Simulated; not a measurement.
## Charge state 0 of Pt_Si in Si3N4 (P6_3/m)

How does the lattice of Si3N4 (P6_3/m) respond to Pt_Si at charge 0, and which states lie at the filling edge? The model is a cell of 126 host atoms with 1 Si taken out and 1 Pt put in.

Program: an electronic-structure code. Level of theory: plane-wave PAW DFT, PBEsol; relaxation and single points of a defect supercell. Results are calculated unless marked as measured.

### 1. Set-up

The cell holds 126 atoms: 53 Si, 72 N and 1 Pt. Its edges and angles: a = 13.206 Å, b = 13.206 Å, c = 8.731 Å, α = 90.0°, β = 90.0°, γ = 120.0°. It derives from Si3N4 (space group P6_3/m). Nearest the centre at fractional (0.353, 0.473, 0.583): Pt44 at 0.00 Å, N62 at 1.73 Å, N113 at 1.74 Å, N71 at 1.74 Å, N67 at 1.74 Å, Si86 at 2.91 Å, Si2 at 2.91 Å, Si56 at 3.00 Å.

Known beforehand: the electronic dielectric constant, (4.29, 4.29, 4.37), and the static one, (8.29, 8.29, 8.25), from a response run on this crystal (DFPT, PBEsol) at that run's own cell.

The cell's shortest repeat is 8.7 Å.

Spin is on, and the cell's moment is fixed at 2 μB.

### 2. Relaxation, PBEsol

Each atom starts 0.05 Å or so off its site in a random direction: a symmetric start keeps its symmetry, and would miss off-centre moves and Jahn–Teller distortions. Forces are taken at one point at (¼, ¼, ¼). The moment is locked at 2 μB to get this spin state; other moments, where tried, are runs of their own.

Contents of q0_M2.relax/input.yaml:

```yaml
crystal:
  lattice:
    - [11.43668588, 6.60297367, 0.0]
    - [-11.43668588, 6.60297367, 0.0]
    - [0.0, 0.0, 2.91025578]
  atoms:
    - { symbol: Si, position: [0.01950046, 0.80655545, 0.75] }
    - { symbol: Si, position: [0.3528338, 0.47322211, 0.75] }
    - { symbol: Si, position: [0.68616713, 0.13988878, 0.75] }
    - { symbol: Si, position: [0.21294502, 0.01950046, 0.25] }
    - { symbol: Si, position: [0.54627835, 0.68616713, 0.25] }
    - { symbol: Si, position: [0.87961168, 0.3528338, 0.25] }
    - { symbol: Si, position: [0.13988878, 0.45372165, 0.25] }
    - { symbol: Si, position: [0.47322211, 0.12038832, 0.25] }
    - { symbol: Si, position: [0.80655545, 0.78705498, 0.25] }
    - { symbol: Si, position: [0.19344455, 0.21294502, 0.75] }
    - { symbol: Si, position: [0.52677789, 0.87961168, 0.75] }
    - { symbol: Si, position: [0.86011122, 0.54627835, 0.75] }
    - { symbol: Si, position: [0.12038832, 0.6471662, 0.75] }
    - { symbol: Si, position: [0.45372165, 0.31383287, 0.75] }
    - { symbol: Si, position: [0.78705498, 0.98049954, 0.75] }
    - { symbol: Si, position: [0.31383287, 0.86011122, 0.25] }
    - { symbol: Si, position: [0.6471662, 0.52677789, 0.25] }
    - { symbol: Si, position: [0.98049954, 0.19344455, 0.25] }
    - { symbol: "N", position: [0.0, 0.66666667, 0.75] }
    - { symbol: "N", position: [0.33333333, 0.33333333, 0.75] }
    - { symbol: "N", position: [0.66666667, 0.0, 0.75] }
    - { symbol: "N", position: [0.0, 0.33333333, 0.25] }
    - { symbol: "N", position: [0.33333333, 0.0, 0.25] }
    - { symbol: "N", position: [0.66666667, 0.66666667, 0.25] }
    - { symbol: "N", position: [0.21345843, 0.45653274, 0.75] }
    - { symbol: "N", position: [0.54679176, 0.12319941, 0.75] }
    - { symbol: "N", position: [0.8801251, 0.78986608, 0.75] }
    - { symbol: "N", position: [0.09025902, 0.8801251, 0.25] }
    - { symbol: "N", position: [0.42359235, 0.54679176, 0.25] }
    - { symbol: "N", position: [0.75692569, 0.21345843, 0.25] }
    - { symbol: "N", position: [0.12319941, 0.57640765, 0.25] }
    - { symbol: "N", position: [0.45653274, 0.24307431, 0.25] }
    - { symbol: "N", position: [0.78986608, 0.90974098, 0.25] }
    - { symbol: "N", position: [0.21013392, 0.09025902, 0.75] }
    - { symbol: "N", position: [0.54346726, 0.75692569, 0.75] }
    - { symbol: "N", position: [0.87680059, 0.42359235, 0.75] }
    - { symbol: "N", position: [0.1198749, 0.21013392, 0.25] }
    - { symbol: "N", position: [0.45320824, 0.87680059, 0.25] }
    - { symbol: "N", position: [0.78654157, 0.54346726, 0.25] }
    - { symbol: "N", position: [0.24307431, 0.78654157, 0.75] }
    - { symbol: "N", position: [0.57640765, 0.45320824, 0.75] }
    - { symbol: "N", position: [0.90974098, 0.1198749, 0.75] }
  supercell: [1, 1, 3]
  defects: [{ substitution: { at: 43, symbol: Pt } }]
basis:
  ecutwfc: 420
  xc_grid: 2
hamiltonian:
  xc: pbesol
  pseudopotentials: { kind: paw, paw: { folder: soft_1 }, xc_functional: pbe }
kpoints:
  mp_grid: { grid: [1, 1, 1], shift: [0.25, 0.25, 0.25] }
magnetization:
  spin_polarized: true
  initial_magnetization: 2
  spin_locking: { lock_magnetization: hard }
scf:
  occupations: { method: fixed }
  max_iter: 80
output:
  forces: true
  charged_corrections: { epsilon: [4.29, 4.29, 4.37], static_epsilon: [8.29, 8.29, 8.25] }
relax:
  f_tol: 0.02
  max_steps: 80
  random_displacement: { amplitude: 0.05, seed: 7481 }
checkpoint:
  write: "../q0_M2.relax.run"
  compress: false
  write_wavefunctions: true
  write_every: 100000
```

Started as:

```bash
> dft run input.yaml --threads 4 --pin off --max-ram 15073MiB --backend cpu --events-out ev --progress --plain --runs-dir out
```

Numbers of over 12 decimals in the logs are rounded to 6 here.

The program printed:

```text
[... repeated set-up lines and file paths are left out, and long positions are rounded to six places ...]
Engine: dft, aarch64-unknown-linux-gnu
Pseudopotentials: kind: paw
Pseudopotential: Si, paw, valence charge 4, recommended cutoff 420 eV (normal), soft_1/Si.paw
Pseudopotential: N, paw, valence charge 5, recommended cutoff 420 eV (normal), soft_1/N.paw
Pseudopotential: Pt, paw, valence charge 18, recommended cutoff 420 eV (normal), soft_1/Pt.paw
Functional definition: PBEsol
  exchange = pbesol_x
  correlation = pbesol_c
Crystal: 126 atoms, lattice volume = 1318.628 Å³
Basis set: ecut = 420 eV, 25805 PW (Γ), exchange–correlation on 180×180×120 points (8 copies of the dense FFT grid, shifted against one another)
Bands: 422, of which v1, the nominal top of the filled ones, is band 295 counted from 1 (294 counted from 0)
Symmetry: 1 space group operations
k-points: 1
Non-local potential: Si, projectors of the file, l = 0: 2, l = 1: 2, l = 2: 1
Non-local potential: N, projectors of the file, l = 0: 2, l = 1: 2, l = 2: 1
Non-local potential: Pt, projectors of the file, l = 0: 3, l = 1: 2, l = 2: 2, l = 3: 1
PAW form: soft (Blöchl's): semilocal exchange-correlation on the pseudo side does not see the compensation charge
PAW frozen core: Si, regenerated for the run's functional, and the local potential with it (the file was generated under x = pbe(κ = 0.804, μ = 0.219515), c = pbe(β = 0.066725))
PAW frozen core: N, regenerated for the run's functional, and the local potential with it (the file was generated under x = pbe(κ = 0.804, μ = 0.219515), c = pbe(β = 0.066725))
PAW frozen core: Pt, regenerated for the run's functional, and the local potential with it (the file was generated under x = pbe(κ = 0.804, μ = 0.219515), c = pbe(β = 0.066725))
PAW one-centre angular grid: Si, 110 points (default); XC on 64 Gauss nodes
PAW one-centre angular grid: N, 110 points (default); XC on 64 Gauss nodes
PAW one-centre angular grid: Pt, 590 points (default); XC on 64 Gauss nodes
Initial density: superposition of atomic densities (chi_scale 0.1, normalization cell, long waves kept (reshape's long-wave potential 0.15 eV rms))
Starting moments: Σ|m| = 2 μB on 126 of 126 sites
Initial wavefunctions: pseudopotential atomic-orbital guess
Functional: x = pbesol(κ = 0.804, μ = 0.123457), c = pbesol(β = 0.046)
SCF iter   1: F=—  HF=-72812.170728 eV  |F-HF|=—  |Δ(HF+E_count)|=         —  Δρ=7.70e-2 (↑7.44e-2 ↓7.70e-2)  dr2=3.27e2  dr2_m=3.67e-1  M=2.000 μB ∫|m|=2.018 μB  β_m=0.30  ethr=3.10e-3  ⟨swp⟩=6.0  Hψ=3334  notcnv=0  defer=248
preconditioner: auto → Resta (q_TF=auto, 2.386 Å⁻¹)  ε∞=3.6  [insulator: Δε(μ)=0.363 eV  Ē_g=15.256 eV  n_scr=282 (ndim 8)  ℏωp=24.7 eV  f_vac=0.011  ε∞_Penn≈3.6]
spin=Collinear: Resta preconditioning applied to the charge; magnetization (m = ρ↑ − ρ↓) channel mixes plain (no charge-response kernel on spin).
SCF iter   2: F=—  HF=-72734.523884 eV  |F-HF|=—  |Δ(HF+E_count)|=    7.76e1  Δρ=3.91e-2 (↑3.82e-2 ↓3.91e-2)  dr2=7.99e1  dr2_m=2.77e-1  M=2.000 μB ∫|m|=2.031 μB  β_m=0.43  ethr=3.10e-3  ⟨swp⟩=4.0  Hψ=1471  notcnv=0  defer=249
SCF iter   3: F=—  HF=-72712.747517 eV  |F-HF|=—  |Δ(HF+E_count)|=    2.18e1  Δρ=1.47e-2 (↑1.46e-2 ↓1.47e-2)  dr2=5.65e0  dr2_m=2.84e-2  M=2.000 μB ∫|m|=2.027 μB  β_m=0.61  ethr=3.10e-3  ⟨swp⟩=2.5  Hψ=1432  notcnv=0  defer=248
SCF iter   4: F=—  HF=-72711.970942 eV  |F-HF|=—  |Δ(HF+E_count)|=   7.77e-1  Δρ=4.41e-3 (↑4.38e-3 ↓4.41e-3)  dr2=1.24e0  dr2_m=7.23e-3  M=2.000 μB ∫|m|=2.038 μB  β_m=0.58  ethr=9.57e-4  ⟨swp⟩=4.0  Hψ=1307  notcnv=0  defer=249
SCF iter   5: F=—  HF=-72711.799920 eV  |F-HF|=—  |Δ(HF+E_count)|=   1.71e-1  Δρ=9.84e-4 (↑9.84e-4 ↓9.36e-4)  dr2=6.63e-2  dr2_m=3.66e-4  M=2.000 μB ∫|m|=2.042 μB  β_m=0.78  ethr=2.10e-4  ⟨swp⟩=3.0  Hψ=1197  notcnv=0  defer=250
SCF iter   6: F=—  HF=-72711.824534 eV  |F-HF|=—  |Δ(HF+E_count)|=   2.46e-2  Δρ=6.09e-4 (↑6.04e-4 ↓6.09e-4)  dr2=2.25e-2  dr2_m=1.02e-4  M=2.000 μB ∫|m|=2.043 μB  β_m=0.75  ethr=1.12e-5  ⟨swp⟩=3.0  Hψ=1372  notcnv=0  defer=250
SCF iter   7: F=—  HF=-72711.828909 eV  |F-HF|=—  |Δ(HF+E_count)|=   4.37e-3  Δρ=2.53e-4 (↑2.53e-4 ↓2.42e-4)  dr2=3.59e-3  dr2_m=6.30e-5  M=2.000 μB ∫|m|=2.043 μB  β_m=0.75  ethr=3.81e-6  ⟨swp⟩=3.0  Hψ=1154  notcnv=0  defer=250
SCF iter   8: F=—  HF=-72711.829827 eV  |F-HF|=—  |Δ(HF+E_count)|=   9.18e-4  Δρ=8.83e-5 (↑8.83e-5 ↓8.53e-5)  dr2=5.05e-4  dr2_m=8.76e-6  M=2.000 μB ∫|m|=2.043 μB  β_m=0.82  ethr=6.08e-7  ⟨swp⟩=2.0  Hψ=1141  notcnv=0  defer=250
SCF iter   9: F=—  HF=-72711.830411 eV  |F-HF|=—  |Δ(HF+E_count)|=   5.85e-4  Δρ=5.63e-5 (↑5.51e-5 ↓5.63e-5)  dr2=1.81e-4  dr2_m=2.52e-6  M=2.000 μB ∫|m|=2.043 μB  β_m=0.75  ethr=8.56e-8  ⟨swp⟩=3.0  Hψ=1181  notcnv=0  defer=250
SCF iter  10: F=—  HF=-72711.830495 eV  |F-HF|=—  |Δ(HF+E_count)|=   8.41e-5  Δρ=1.41e-5 (↑1.41e-5 ↓1.32e-5)  dr2=1.10e-5  dr2_m=9.12e-8  M=2.000 μB ∫|m|=2.043 μB  β_m=0.84  ethr=3.08e-8  ⟨swp⟩=3.0  Hψ=1181  notcnv=0  defer=250
SCF iter  11: F=-72711.830506 eV  HF=-72711.830510 eV  |F-HF|=4.11e-6  |Δ(HF+E_count)|=   1.48e-5  Δρ=1.06e-5 (↑1.00e-5 ↓1.06e-5)  dr2=6.16e-6  dr2_m=6.41e-8  M=2.000 μB ∫|m|=2.043 μB  ethr=1.69e-9  ⟨swp⟩=4.0  Hψ=2173  notcnv=0
SCF 1 converged in 11 iterations: F = -72711.830506 eV  dr2 = 6.16e-6
  greatest PAW one-centre occupation: 1.000 electrons in one spin orbital (limit 2), on the Pt atom at site 43 (counted from 0), in its partial waves of l = 0
relax step   1: F+E_penalty+E_count = -72711.83050587 eV  Δ(F+E_penalty+E_count) = +0.000e0 eV  max|allowed force component| = 8.306e0 eV/Å  Δτ_max = 0.0000 Å  (11 SCF iters, dr2 threshold 1.00e-5 eV, accepted)
[... the SCF cycles and remarks between the steps are left out from here to the last step ...]
relax step   2: F+E_penalty+E_count = -72717.45671663 eV  Δ(F+E_penalty+E_count) = -5.626e0 eV  max|allowed force component| = 2.672e0 eV/Å  Δτ_max = 0.1525 Å  (7 SCF iters, dr2 threshold 1.00e-4 eV, accepted)
relax step   3: F+E_penalty+E_count = -72719.29944262 eV  Δ(F+E_penalty+E_count) = -1.843e0 eV  max|allowed force component| = 1.580e0 eV/Å  Δτ_max = 0.1216 Å  (7 SCF iters, dr2 threshold 1.00e-4 eV, accepted)
relax step   4: F+E_penalty+E_count = -72719.43178593 eV  Δ(F+E_penalty+E_count) = -1.323e-1 eV  max|allowed force component| = 7.838e-1 eV/Å  Δτ_max = 0.2000 Å  (7 SCF iters, dr2 threshold 1.00e-4 eV, accepted)
relax step   5: F+E_penalty+E_count = -72719.50742165 eV  Δ(F+E_penalty+E_count) = -7.564e-2 eV  max|allowed force component| = 2.414e-1 eV/Å  Δτ_max = 0.0371 Å  (5 SCF iters, dr2 threshold 1.00e-4 eV, accepted)
relax step   6: F+E_penalty+E_count = -72719.55281410 eV  Δ(F+E_penalty+E_count) = -4.539e-2 eV  max|allowed force component| = 1.308e-1 eV/Å  Δτ_max = 0.0736 Å  (7 SCF iters, dr2 threshold 5.52e-6 eV, accepted)
relax step   7: F+E_penalty+E_count = -72719.56467144 eV  Δ(F+E_penalty+E_count) = -1.186e-2 eV  max|allowed force component| = 1.607e-1 eV/Å  Δτ_max = 0.0615 Å  (8 SCF iters, dr2 threshold 1.62e-6 eV, accepted)
relax step   8: F+E_penalty+E_count = -72719.57449034 eV  Δ(F+E_penalty+E_count) = -9.819e-3 eV  max|allowed force component| = 1.655e-1 eV/Å  Δτ_max = 0.0528 Å  (7 SCF iters, dr2 threshold 7.58e-6 eV, accepted)
relax step   9: F+E_penalty+E_count = -72719.49657773 eV  Δ(F+E_penalty+E_count) = +7.791e-2 eV  max|allowed force component| = 1.157e0 eV/Å  Δτ_max = 0.1988 Å  (7 SCF iters, dr2 threshold 2.74e-5 eV, rejected (line search))
relax step  10: F+E_penalty+E_count = -72719.58198800 eV  Δ(F+E_penalty+E_count) = -7.498e-3 eV  max|allowed force component| = 2.965e-1 eV/Å  Δτ_max = 0.0424 Å  (10 SCF iters, accepted)
relax step  11: F+E_penalty+E_count = -72719.58448242 eV  Δ(F+E_penalty+E_count) = -2.494e-3 eV  max|allowed force component| = 2.232e-1 eV/Å  Δτ_max = 0.0648 Å  (6 SCF iters, dr2 threshold 8.79e-5 eV, accepted)
relax step  12: F+E_penalty+E_count = -72719.58915228 eV  Δ(F+E_penalty+E_count) = -4.670e-3 eV  max|allowed force component| = 5.549e-2 eV/Å  Δτ_max = 0.0349 Å  (6 SCF iters, dr2 threshold 2.82e-5 eV, accepted)
relax step  13: F+E_penalty+E_count = -72719.58975351 eV  Δ(F+E_penalty+E_count) = -6.012e-4 eV  max|allowed force component| = 4.003e-2 eV/Å  Δτ_max = 0.0112 Å  (7 SCF iters, accepted)
relax step  14: F+E_penalty+E_count = -72719.58959285 eV  Δ(F+E_penalty+E_count) = +1.607e-4 eV  max|allowed force component| = 5.243e-2 eV/Å  Δτ_max = 0.0095 Å  (7 SCF iters, rejected (line search))
SCF iter   1: F=—  HF=-72719.590598 eV  |F-HF|=—  |Δ(HF+E_count)|=         —  Δρ=2.39e-4 (↑1.95e-4 ↓2.39e-4)  dr2=1.11e-3  dr2_m=1.46e-4  M=2.000 μB ∫|m|=2.043 μB  β_m=0.30  ethr=1.96e-6  ⟨swp⟩=5.0  Hψ=1615  notcnv=0  defer=250
SCF iter   2: F=—  HF=-72719.590460 eV  |F-HF|=—  |Δ(HF+E_count)|=   1.38e-4  Δρ=1.69e-4 (↑1.38e-4 ↓1.69e-4)  dr2=4.75e-4  dr2_m=7.71e-5  M=2.000 μB ∫|m|=2.043 μB  β_m=0.59  ethr=1.88e-7  ⟨swp⟩=1.5  Hψ=862  notcnv=0  defer=249
SCF iter   3: F=—  HF=-72719.590386 eV  |F-HF|=—  |Δ(HF+E_count)|=   7.43e-5  Δρ=4.13e-5 (↑3.09e-5 ↓4.13e-5)  dr2=5.18e-5  dr2_m=3.59e-6  M=2.000 μB ∫|m|=2.043 μB  β_m=0.55  ethr=8.05e-8  ⟨swp⟩=2.0  Hψ=1190  notcnv=0  defer=244
SCF iter   4: F=—  HF=-72719.589931 eV  |F-HF|=—  |Δ(HF+E_count)|=   4.55e-4  Δρ=1.02e-5 (↑9.89e-6 ↓1.02e-5)  dr2=3.24e-6  dr2_m=2.47e-7  M=2.000 μB ∫|m|=2.044 μB  β_m=0.63  ethr=8.78e-9  ⟨swp⟩=2.0  Hψ=1130  notcnv=0  defer=244
SCF iter   5: F=—  HF=-72719.589931 eV  |F-HF|=—  |Δ(HF+E_count)|=   1.01e-7  Δρ=5.52e-6 (↑4.03e-6 ↓5.52e-6)  dr2=1.05e-6  dr2_m=5.01e-8  M=2.000 μB ∫|m|=2.044 μB  β_m=0.61  ethr=5.49e-10  ⟨swp⟩=2.0  Hψ=1188  notcnv=0  defer=244
iter 6 did not close the SCF: its close was put off for a magnetic moment that had not settled (scf_convergence_deferred on its scf_iter line)
SCF iter   6: F=-72719.589931 eV  HF=-72719.589931 eV  |F-HF|=1.21e-8  |Δ(HF+E_count)|=   4.90e-8  Δρ=1.09e-6 (↑1.09e-6 ↓1.05e-6)  dr2=4.84e-8  dr2_m=3.22e-9  M=2.000 μB ∫|m|=2.044 μB  β_m=0.68  ethr=1.69e-11  ⟨swp⟩=2.5  Hψ=2587  notcnv=0
SCF iter   7: F=-72719.589931 eV  HF=-72719.589931 eV  |F-HF|=1.60e-9  |Δ(HF+E_count)|=   1.98e-8  Δρ=5.39e-7 (↑4.63e-7 ↓5.39e-7)  dr2=1.15e-8  dr2_m=4.67e-10  M=2.000 μB ∫|m|=2.044 μB  ethr=8.21e-12  ⟨swp⟩=1.0  Hψ=2037  notcnv=0
SCF 15 converged in 7 iterations: F = -72719.589931 eV  dr2 = 1.15e-8
relax step  15: F+E_penalty+E_count = -72719.58993094 eV  Δ(F+E_penalty+E_count) = -1.774e-4 eV  max|allowed force component| = 1.771e-2 eV/Å  Δτ_max = 0.0047 Å  (7 SCF iters, accepted)
NSCF: frozen V_eff on 1 k-points
the band table was solved once a step of the walk had ended and its energy, with any forces and stress, was formed, with the checks that follow a solve (4295 applications of the Hamiltonian). They found nothing against the state; [...]
SCF converged after 7 iterations
Stability checked in part: among states of this total moment the steps that led to this state did not find it unstable. No probe was made; neither looks for a lower state of another moment (fixed_total_moment; see scf.lower_state_search)
Magnetization: 2.0000 μB (296.0000 up, 294.0000 down)
Absolute magnetization: 2.0444 μB (∫|ρ↑−ρ↓|, with the PAW one-centre terms)
Spin contamination: 0.0027 ħ² per cell (⟨S²⟩ above its minimum at these occupations)
Per-site moments (μB) at R_I (Å): [(7.225408941601661e-5, 0.713253), (0.00324283, 0.701577), (0.000110667, 0.710561), [... 123 left out ...]
Free energy (F): -72719.589931 eV
Harris-Foulkes:  -72719.589931 eV  (|F-HF|=1.60e-9)
Internal energy: -72719.589931 eV  (E = F + TS)
E sigma→0 (E₀):  -72719.589931 eV
Fermi energy:    9.060423 (↑ 9.060423, ↓ 8.307942) eV
--- Per-component energies (eV) ---
  E_band       = 158.317005
  E_kinetic    = 12505.751863
  E_local      = -21610.641651  (includes V_loc(G=0)·N_el)
  E_nonlocal   = 3862.196247
  E_hartree    = 7835.427652
  E_xc         = -7548.252782
  E_vxc        = -8353.442654  (∫ρ·V_xc dr)
  E_paw        = -44643.265300  (= ΣΔE_a)
  E_vpaw       = -1916.466941  (= ΣTr[D̂ρ^β])
  E_aug_tail   = 0.065723  (compensation charges beyond the density's cutoff)
  E_ewald      = -23124.854546
  E_core_change = 3.982863  (= ΣΔE_core)
  E_smearing   = -0.000000  (= −TS)
  E_closure    = -0.000000  (closes the sum)
  Σ components = -72719.589931   (vs F -72719.589931, Δ=0.00e0)
--- Forces (eV/Å), atoms counted from 1 ---
  atom   1  Si     0.00002808     0.00070357     0.00023315
  atom   2  Si    -0.00150848    -0.00024116     0.00139683
  [... 41 atoms left out ...]
  atom  44  Pt     0.00249739    -0.00568618     0.00211925
  [... 2 atoms left out ...]
  atom  47  Si    -0.00027845     0.00203035     0.00197271
  [... 4 atoms left out ...]
  atom  52  Si     0.00026999     0.00260972     0.00119475
  [... 3 atoms left out ...]
  atom  56  Si    -0.00425354     0.00031613     0.00041474
  [... 5 atoms left out ...]
  atom  62  N      0.00147953     0.00137095    -0.00223627
  [... 4 atoms left out ...]
  atom  67  N     -0.00173824    -0.00342354     0.00207017
  [... 3 atoms left out ...]
  atom  71  N      0.00027287    -0.00219596    -0.00484346
  [... 14 atoms left out ...]
  atom  86  Si     0.00215153     0.00407807    -0.00162426
  [... 26 atoms left out ...]
  atom 113  N     -0.00539979    -0.01770867     0.00450854
  [... 13 atoms left out ...]
  max |Σ_I F_I| component: 3.13e-5 eV/Å
--- Band table (eV) ---
  k-point 0 ↑: bands = ["-90.9504", "-45.4080", "-45.0383", "-44.8969", [... 414 left out ...] "17.2873", "17.3287", "17.3577", "17.3917"]
  k-point 0 ↓: bands = ["-90.5195", "-44.8794", "-44.6433", "-44.2835", [... 414 left out ...] "17.2998", "17.3399", "17.3660", "17.3993"]
--- Relaxed structure (15 steps of the walk, 13 accepted, 0 SCFs on fresh bases) ---
  F+E_penalty+E_count = -72719.58993094 eV   max|allowed force component| = 1.771e-2 eV/Å
  atoms:
    - { symbol: Si, position: [0.018548, 0.804889, 0.248353] }
    - { symbol: Si, position: [0.350814, 0.478379, 0.246149] }
    [... 41 atoms left out ...]
    - { symbol: Pt, position: [0.368105, 0.465928, 0.567729] }
    [... 2 atoms left out ...]
    - { symbol: Si, position: [0.553330, 0.697631, 0.411996] }
    [... 4 atoms left out ...]
    - { symbol: Si, position: [0.182172, 0.199568, 0.585934] }
    [... 3 atoms left out ...]
    - { symbol: Si, position: [0.454359, 0.305893, 0.587161] }
    [... 5 atoms left out ...]
    - { symbol: N, position: [0.325335, 0.306643, 0.602631] }
    [... 4 atoms left out ...]
    - { symbol: N, position: [0.208699, 0.448285, 0.578068] }
    [... 3 atoms left out ...]
    - { symbol: N, position: [0.423125, 0.572899, 0.391693] }
    [... 14 atoms left out ...]
    - { symbol: Si, position: [0.352626, 0.475254, 0.917043] }
    [... 26 atoms left out ...]
    - { symbol: N, position: [0.430864, 0.558522, 0.768180] }
    [... 13 atoms left out ...]
```

The job ended after 17 min (4 threads of Arm Neoverse V1, shared host; peak memory 5.7 GiB; 67 min of CPU time).

Step by step:

```tsv
step	energy less that of the first step (eV)	largest force component (eV/Å)
1	0.0000	8.3061
2	-5.6262	2.6718
3	-7.4689	1.5803
4	-7.6013	0.7838
5	-7.6769	0.2414
6	-7.7223	0.1308
7	-7.7342	0.1607
8	-7.7440	0.1655
9	-7.6661	1.1568
10	-7.7515	0.2965
11	-7.7540	0.2232
12	-7.7586	0.0555
13	-7.7592	0.0400
14	-7.7591	0.0524
15	-7.7594	0.0177
```

Relaxation steps 9, 14 were tried and not accepted.

The atoms that moved most (Å, from the sites as typed, ahead of the random displacement, the mean shift of all atoms taken out):

```tsv
atom	dx	dy	dz	length
N71	-0.298	0.172	-0.213	0.405
N62	0.220	-0.226	0.174	0.360
Pt44	0.264	0.056	-0.131	0.300
N113	-0.045	0.128	0.164	0.213
N83	-0.186	-0.068	-0.009	0.199
Si52	0.030	-0.160	0.028	0.165
N35	0.006	0.156	-0.049	0.163
Si47	-0.045	0.125	-0.036	0.138
```

The largest force component ends at 0.0177 eV/Å, within the tolerance of 0.02 eV/Å. The energy fell by 7.76 eV, counted from the randomly displaced start.

Neighbours of Pt44 at the end:

```tsv
atom	distance (Å)
N62	1.910
N71	1.964
N67	2.001
N113	2.057
N83	2.638
Si2	2.828
Si56	2.864
Si86	3.063
N20	3.113
Si47	3.116
```

(Continued in part 2 of 2.)

[Logs are printed without paths, hosts, clocks, repeated set-up lines and the standing remarks that a program may print on its own settings, such as how far it seeks lower states.]

[Hosts, paths, dates, database ids (printed as entryN), source tags and the programs' standing remarks are cut or masked in the printed files.]

[A defect's name tells the site on which it was built; relaxed atoms can leave that site.]

[For some hosts the program warned that the k-mesh of the response run may be too coarse for force constants and the static dielectric constant; such warnings are not shown here.]
